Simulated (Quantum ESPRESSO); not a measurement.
# RbCl (Fm-3m): thermal conductivity from displaced supercells, part 3 of 7

How well does the lattice of RbCl conduct heat, and how do the transport settings change the answer?

Measurements to reproduce:
- thermal conductivity 2.8 W/m/K near room temperature (given in “Combining the AFLOW GIBBS and Elastic Libraries to efficiently and robustly screen thermo-mechanical properties of solids”, 2017, arXiv:1611.05714)

Quantum ESPRESSO 7.5; DFT LDA, scalar-relativistic, plane waves, GBRV ultrasoft pseudopotentials.

So far. Step 2 (Probe on a coarse mesh): The start is under -1.4 GPa at this level and looks like an insulator or semiconductor on this mesh. Step 3 (Relaxation): After the last step pw.x solved the final cell once more on a basis chosen for it, which moves the energy without moving the atoms. The relaxed cell has a = 6.374 Å (conventional setting).

The database entry behind the starting cell differs from later determinations by our own check (about 0.5 % short), so it need not match the best structure at ambient conditions.

## Step 4: Ground state at this cell

A tight ground state at this cell gives the energy of this member; its pressure is the stress at this cutoff, which can carry an offset from the finite basis.

scf.in

```
 &control
    calculation='scf',
    prefix='x',
    outdir='./tmp',
    pseudo_dir='./pseudo',
    tprnfor=.true.,
    tstress=.true.,
 /
 &system
    ibrav=0,
    nat=2,
    ntyp=2,
    ecutwfc=40.0,
    ecutrho=240.0,
    occupations='fixed',
    nbnd=10,
 /
 &electrons
    conv_thr=1.0d-12,
    mixing_beta=0.7,
    electron_maxstep=100,
 /
ATOMIC_SPECIES
 Rb     85.4678  Rb.upf
 Cl     35.4500  Cl.upf
CELL_PARAMETERS angstrom
     0.000000000    3.187135448    3.187135448
     3.187135448    0.000000000    3.187135448
     3.187135448    3.187135448    0.000000000
ATOMIC_POSITIONS crystal
 Rb     0.000000000   0.000000000   0.000000000
 Cl     0.500000000   0.500000000   0.500000000
K_POINTS automatic
 8 8 8 0 0 0
```

Launch:

```console
OMP_NUM_THREADS=1 mpirun -n 8 pw.x -nk 8 -in scf.in > scf.out
```

Output:

```text
[banner, memory and clock lines left out]
Program PWSCF v.7.5

     Message from routine setup:
     using ibrav=0 with symmetry is DISCOURAGED, use correct ibrav instead

     G-vector sticks info

     bravais-lattice index     =            0
     lattice parameter (alat)  =       8.5175  a.u.
     unit-cell volume          =     436.9464 (a.u.)^3
     number of atoms/cell      =            2
     number of atomic types    =            2
     number of electrons       =        16.00
     number of Kohn-Sham states=           10
     kinetic-energy cutoff     =      40.0000  Ry
     charge density cutoff     =     240.0000  Ry
     scf convergence threshold =      1.0E-12
     mixing beta               =       0.7000
     number of iterations used =            8  plain     mixing
     Exchange-correlation=  SLA  PZ   NOGX NOGC
                           (   1   1   0   0   0   0   0)

     celldm(1)=   8.517544  celldm(2)=   0.000000  celldm(3)=   0.000000
     celldm(4)=   0.000000  celldm(5)=   0.000000  celldm(6)=   0.000000

     crystal axes: (cart. coord. in units of alat)
               a(1) = (   0.000000   0.707107   0.707107 )
               a(2) = (   0.707107   0.000000   0.707107 )
               a(3) = (   0.707107   0.707107   0.000000 )

     reciprocal axes: (cart. coord. in units 2 pi/alat)
               b(1) = ( -0.707107  0.707107  0.707107 )
               b(2) = (  0.707107 -0.707107  0.707107 )
               b(3) = (  0.707107  0.707107 -0.707107 )

     PseudoPot. # 1 for Rb read from file:
     ./pseudo/Rb.upf
     Pseudo is Ultrasoft + core correction, Zval =  9.0
     Using radial grid of  881 points,  6 beta functions with:
                l(1) =   0
                l(2) =   0
                l(3) =   1
                l(4) =   1
                l(5) =   2
                l(6) =   2
     Q(r) pseudized with  8 coefficients,  rinner =    1.900   1.900   1.900
                                                       1.900   1.900

     PseudoPot. # 2 for Cl read from file:
     ./pseudo/Cl.upf
     Pseudo is Ultrasoft + core correction, Zval =  7.0
     Using radial grid of  909 points,  6 beta functions with:
                l(1) =   0
                l(2) =   0
                l(3) =   1
                l(4) =   1
                l(5) =   2
                l(6) =   2
     Q(r) pseudized with  8 coefficients,  rinner =    1.300   1.300   1.300
                                                       1.300   1.300

     atomic species   valence    mass     pseudopotential
     Rb                9.00    85.46780     Rb( 1.00)
     Cl                7.00    35.45000     Cl( 1.00)

     48 Sym. Ops., with inversion, found

   Cartesian axes

     site n.     atom                  positions (alat units)
         1        Rb     tau(   1) = (   0.0000000   0.0000000   0.0000000  )
         2        Cl     tau(   2) = (   0.7071068   0.7071068   0.7071068  )

     number of k points=    29
                       cart. coord. in units 2pi/alat
        k(    1) = (   0.0000000   0.0000000   0.0000000), wk =   0.0039062
        k(    2) = (   0.0883883   0.0883883  -0.0883883), wk =   0.0312500
        k(    3) = (   0.1767767   0.1767767  -0.1767767), wk =   0.0312500
        k(    4) = (   0.2651650   0.2651650  -0.2651650), wk =   0.0312500
        k(    5) = (  -0.3535534  -0.3535534   0.3535534), wk =   0.0156250
        k(    6) = (   0.1767767   0.0000000   0.0000000), wk =   0.0234375
        k(    7) = (   0.2651650   0.0883883  -0.0883883), wk =   0.0937500
        k(    8) = (   0.3535534   0.1767767  -0.1767767), wk =   0.0937500
        k(    9) = (  -0.2651650  -0.4419417   0.4419417), wk =   0.0937500
        k(   10) = (  -0.1767767  -0.3535534   0.3535534), wk =   0.0937500
        k(   11) = (  -0.0883883  -0.2651650   0.2651650), wk =   0.0937500
        k(   12) = (   0.0000000  -0.1767767   0.1767767), wk =   0.0468750
        k(   13) = (   0.3535534   0.0000000   0.0000000), wk =   0.0234375
        k(   14) = (   0.4419417   0.0883883  -0.0883883), wk =   0.0937500
        k(   15) = (  -0.1767767  -0.5303301   0.5303301), wk =   0.0937500
        k(   16) = (  -0.0883883  -0.4419417   0.4419417), wk =   0.0937500
[...]
k(   22) = (   0.3535534   0.1767767   0.0000000), wk =   0.0937500
        k(   23) = (  -0.2651650  -0.4419417   0.6187184), wk =   0.1875000
        k(   24) = (  -0.1767767  -0.3535534   0.5303301), wk =   0.0937500
        k(   25) = (  -0.1767767  -0.5303301   0.7071068), wk =   0.0937500
        k(   26) = (  -0.0883883  -0.4419417   0.6187184), wk =   0.1875000
        k(   27) = (   0.0000000  -0.3535534   0.5303301), wk =   0.0937500
        k(   28) = (  -0.7071068   0.1767767  -0.0000000), wk =   0.0468750
        k(   29) = (  -0.7071068   0.3535534   0.0000000), wk =   0.0234375

     Dense  grid:    27317 G-vectors     FFT dimensions: (  45,  45,  45)

     Smooth grid:    15065 G-vectors     FFT dimensions: (  36,  36,  36)

     Initial potential from superposition of free atoms

     starting charge      15.4956, renormalised to      16.0000

     negative rho (up, down):  8.079E-02 0.000E+00
     Starting wfcs are   14 randomized atomic wfcs

     per-process dynamical memory:    32.7 Mb

     Self-consistent Calculation

     iteration #  1     ecut=    40.00 Ry     beta= 0.70
     Davidson diagonalization with overlap
     ethr =  1.00E-02,  avg # of iterations =  3.0

     Threshold (ethr) on eigenvalues was too large:
     Diagonalizing with lowered threshold

     Davidson diagonalization with overlap
     ethr =  4.33E-04,  avg # of iterations =  1.3

     negative rho (up, down):  7.744E-02 0.000E+00

     total energy              =     -86.81746130 Ry
     estimated scf accuracy    <       0.07141796 Ry

     iteration #  2     ecut=    40.00 Ry     beta= 0.70
     Davidson diagonalization with overlap
     ethr =  4.46E-04,  avg # of iterations =  2.2

     negative rho (up, down):  7.799E-02 0.000E+00

     total energy              =     -86.83691509 Ry
     estimated scf accuracy    <       0.01527791 Ry

     iteration #  3     ecut=    40.00 Ry     beta= 0.70
     Davidson diagonalization with overlap
     ethr =  9.55E-05,  avg # of iterations =  2.1

     negative rho (up, down):  7.808E-02 0.000E+00

     total energy              =     -86.84024531 Ry
     estimated scf accuracy    <       0.00043787 Ry

     iteration #  4     ecut=    40.00 Ry     beta= 0.70
     Davidson diagonalization with overlap
     ethr =  2.74E-06,  avg # of iterations =  3.4

     negative rho (up, down):  7.797E-02 0.000E+00

     total energy              =     -86.84032158 Ry
     estimated scf accuracy    <       0.00001523 Ry

     iteration #  5     ecut=    40.00 Ry     beta= 0.70
     Davidson diagonalization with overlap
     ethr =  9.52E-08,  avg # of iterations =  3.0

     negative rho (up, down):  7.793E-02 0.000E+00

     total energy              =     -86.84032395 Ry
     estimated scf accuracy    <       0.00000050 Ry

     iteration #  6     ecut=    40.00 Ry     beta= 0.70
     Davidson diagonalization with overlap
     ethr =  3.12E-09,  avg # of iterations =  3.6

     negative rho (up, down):  7.793E-02 0.000E+00

     total energy              =     -86.84032425 Ry
     estimated scf accuracy    <       0.00000005 Ry

     iteration #  7     ecut=    40.00 Ry     beta= 0.70
     Davidson diagonalization with overlap
     ethr =  2.99E-10,  avg # of iterations =  2.4

     negative rho (up, down):  7.793E-02 0.000E+00

     total energy              =     -86.84032426 Ry
     estimated scf accuracy    <          4.5E-10 Ry

     iteration #  8     ecut=    40.00 Ry     beta= 0.70
     Davidson diagonalization with overlap
     ethr =  2.81E-12,  avg # of iterations =  3.9

     negative rho (up, down):  7.793E-02 0.000E+00

     total energy              =     -86.84032426 Ry
     estimated scf accuracy    <          6.7E-11 Ry

     iteration #  9     ecut=    40.00 Ry     beta= 0.70
     Davidson diagonalization with overlap
     ethr =  4.19E-13,  avg # of iterations =  2.3

     negative rho (up, down):  7.793E-02 0.000E+00

     total energy              =     -86.84032426 Ry
     estimated scf accuracy    <          2.6E-11 Ry

     iteration # 10     ecut=    40.00 Ry     beta= 0.70
     Davidson diagonalization with overlap
     ethr =  1.63E-13,  avg # of iterations =  2.0

     negative rho (up, down):  7.793E-02 0.000E+00

     End of self-consistent calculation

          k = 0.0000 0.0000 0.0000 (  1893 PWs)   bands (ev):

   -22.1713 -10.5417  -6.2190  -6.2190  -6.2190   1.4762   1.4762   1.4762
     6.3292   9.2209

          k = 0.0884 0.0884-0.0884 (  1868 PWs)   bands (ev):

   -22.1673 -10.5576  -6.2213  -6.2213  -6.2107   1.2736   1.4042   1.4042
     6.7463   9.0872

          k = 0.1768 0.1768-0.1768 (  1880 PWs)   bands (ev):

   -22.1575 -10.5955  -6.2266  -6.2266  -6.1911   0.8602   1.2390   1.2390
     7.7409   8.9948

          k = 0.2652 0.2652-0.2652 (  1868 PWs)   bands (ev):

   -22.1477 -10.6330  -6.2319  -6.2319  -6.1720   0.5143   1.0843   1.0843
     8.7437   9.2101

          k =-0.3536-0.3536 0.3536 (  1892 PWs)   bands (ev):

   -22.1437 -10.6484  -6.2340  -6.2340  -6.1641   0.3845   1.0229   1.0229
     9.1185   9.4526

          k = 0.1768 0.0000 0.0000 (  1864 PWs)   bands (ev):

   -22.1660 -10.5586  -6.2415  -6.2415  -6.1847   1.1375   1.4490   1.4490
     6.8298   8.7481

          k = 0.2652 0.0884-0.0884 (  1874 PWs)   bands (ev):

   -22.1582 -10.5790  -6.2598  -6.2554  -6.1843   0.8730   1.3244   1.3641
     7.5447   8.5252

          k = 0.3536 0.1768-0.1768 (  1872 PWs)   bands (ev):

   -22.1485 -10.6066  -6.2654  -6.2596  -6.2063   0.6495   1.1311   1.2082
     8.4984   8.7595

          k =-0.2652-0.4419 0.4419 (  1863 PWs)   bands (ev):

   -22.1426 -10.6251  -6.2848  -6.2551  -6.2038   0.5140   1.0534   1.0755
     8.9925   9.3522

          k =-0.1768-0.3536 0.3536 (  1868 PWs)   bands (ev):

   -22.1439 -10.6240  -6.3095  -6.2348  -6.1834   0.5163   1.0357   1.1338
     8.9717   9.2618

          k =-0.0884-0.2652 0.2652 (  1876 PWs)   bands (ev):

   -22.1517 -10.6040  -6.3032  -6.2165  -6.1744   0.6906   1.1091   1.2965
     8.2397   8.8821

          k = 0.0000-0.1768 0.1768 (  1867 PWs)   bands (ev):

   -22.1614 -10.5765  -6.2661  -6.2109  -6.1866   0.9966   1.2600   1.4165
     7.3027   8.8646

          k = 0.3536 0.0000 0.0000 (  1876 PWs)   bands (ev):

   -22.1534 -10.5644  -6.2961  -6.2961  -6.2348   0.8038   1.4044   1.4044
     7.8057   7.9722

          k = 0.4419 0.0884-0.0884 (  1872 PWs)   bands (ev):

   -22.1458 -10.5597  -6.3371  -6.3147  -6.3022   0.8105   1.2909   1.3348
     7.8701   8.5598

          k =-0.1768-0.5303 0.5303 (  1862 PWs)   bands (ev):

   -22.1400 -10.5675  -6.4199  -6.3051  -6.2812   0.8268   1.1347   1.2029
[...]
k =-0.0884-0.4419 0.4419 (  1859 PWs)   bands (ev):

   -22.1393 -10.5836  -6.4450  -6.2725  -6.2338   0.6966   1.0870   1.1886
[...]
k = 0.0000-0.3536 0.3536 (  1863 PWs)   bands (ev):

[...]
k = 0.5303-0.0000 0.0000 (  1868 PWs)   bands (ev):

[...]
k =-0.0884-0.6187 0.6187 (  1857 PWs)   bands (ev):

[...]
k = 0.0000-0.5303 0.5303 (  1850 PWs)   bands (ev):

[...]
k =-0.7071 0.0000 0.0000 (  1868 PWs)   bands (ev):

[...]
k = 0.3536 0.1768 0.0000 (  1878 PWs)   bands (ev):

   -22.1506 -10.5848  -6.3256  -6.2486  -6.2128   0.7380   1.1890   1.3612
     8.2146   8.3565

          k =-0.2652-0.4419 0.6187 (  1865 PWs)   bands (ev):

   -22.1429 -10.5901  -6.3681  -6.3024  -6.2056   0.6822   1.0811   1.2508
     8.6083   9.0385

          k =-0.1768-0.3536 0.5303 (  1868 PWs)   bands (ev):

   -22.1397 -10.5921  -6.3693  -6.3461  -6.1979   0.6688   1.1025   1.1300
     9.0351   9.2110

          k =-0.1768-0.5303 0.7071 (  1863 PWs)   bands (ev):

   -22.1402 -10.5422  -6.4437  -6.3852  -6.2681   0.9188   1.1864   1.3336
     7.8683   9.2157

          k =-0.0884-0.4419 0.6187 (  1859 PWs)   bands (ev):

   -22.1370 -10.5433  -6.4991  -6.4126  -6.2218   0.9074   1.1672   1.2373
     8.3490   9.5875

          k = 0.0000-0.3536 0.5303 (  1863 PWs)   bands (ev):

   -22.1382 -10.5634  -6.4673  -6.3786  -6.1966   0.7826   1.1169   1.2430
     9.0058   9.0212

          k =-0.7071 0.1768-0.0000 (  1858 PWs)   bands (ev):

   -22.1360 -10.5079  -6.5817  -6.4099  -6.2842   1.1392   1.1765   1.3291
     7.6917  10.1294

          k =-0.7071 0.3536 0.0000 (  1856 PWs)   bands (ev):

   -22.1358 -10.5327  -6.4964  -6.4964  -6.1927   0.9060   1.2331   1.2331
     8.9129   8.9129

     highest occupied, lowest unoccupied level (ev):     1.4762    6.3292

!    total energy              =     -86.84032426 Ry
     estimated scf accuracy    <          4.4E-15 Ry

     The total energy is the sum of the following terms:
     one-electron contribution =     -18.03989599 Ry
     hartree contribution      =      14.61245315 Ry
     xc contribution           =     -22.53282431 Ry
     ewald contribution        =     -60.88005711 Ry

     convergence has been achieved in  10 iterations

     negative rho (up, down):  7.793E-02 0.000E+00

     Forces acting on atoms (cartesian axes, Ry/au):

     atom    1 type  1   force =     0.00000000    0.00000000   -0.00000000
     atom    2 type  2   force =    -0.00000000   -0.00000000    0.00000000

     Total force =     0.000000     Total SCF correction =     0.000000

     Computing stress (Cartesian axis) and pressure

     negative rho (up, down):  7.793E-02 0.000E+00
          total   stress  (Ry/bohr**3)                   (kbar)     P=        0.01
   0.00000004  -0.00000000  -0.00000000            0.01       -0.00       -0.00
  -0.00000000   0.00000004  -0.00000000           -0.00        0.01       -0.00
  -0.00000000  -0.00000000   0.00000004           -0.00       -0.00        0.01

     XML data file, charge density, pseudopotentials, collected wavefunctions
```

It took 2.7 s on 8 MPI ranks of Arm Neoverse V2, shared host; 21 s of CPU time.

On a basis chosen for the relaxed cell the pressure is 0.001 GPa, small enough for phonons.

(Continued in part 4 of 7.)

[Logs are printed without paths, hosts, clocks, repeated set-up lines and the standing remarks that a program may print on its own settings, such as how far it seeks lower states.]

[Hosts, paths, dates, database ids (printed as entryN), source tags and the programs' standing remarks are cut or masked in the printed files.]

[A step with changed settings may run another functional than the one named; its input shows which.]

[Of the runs on displaced cells, only some may be shown.]
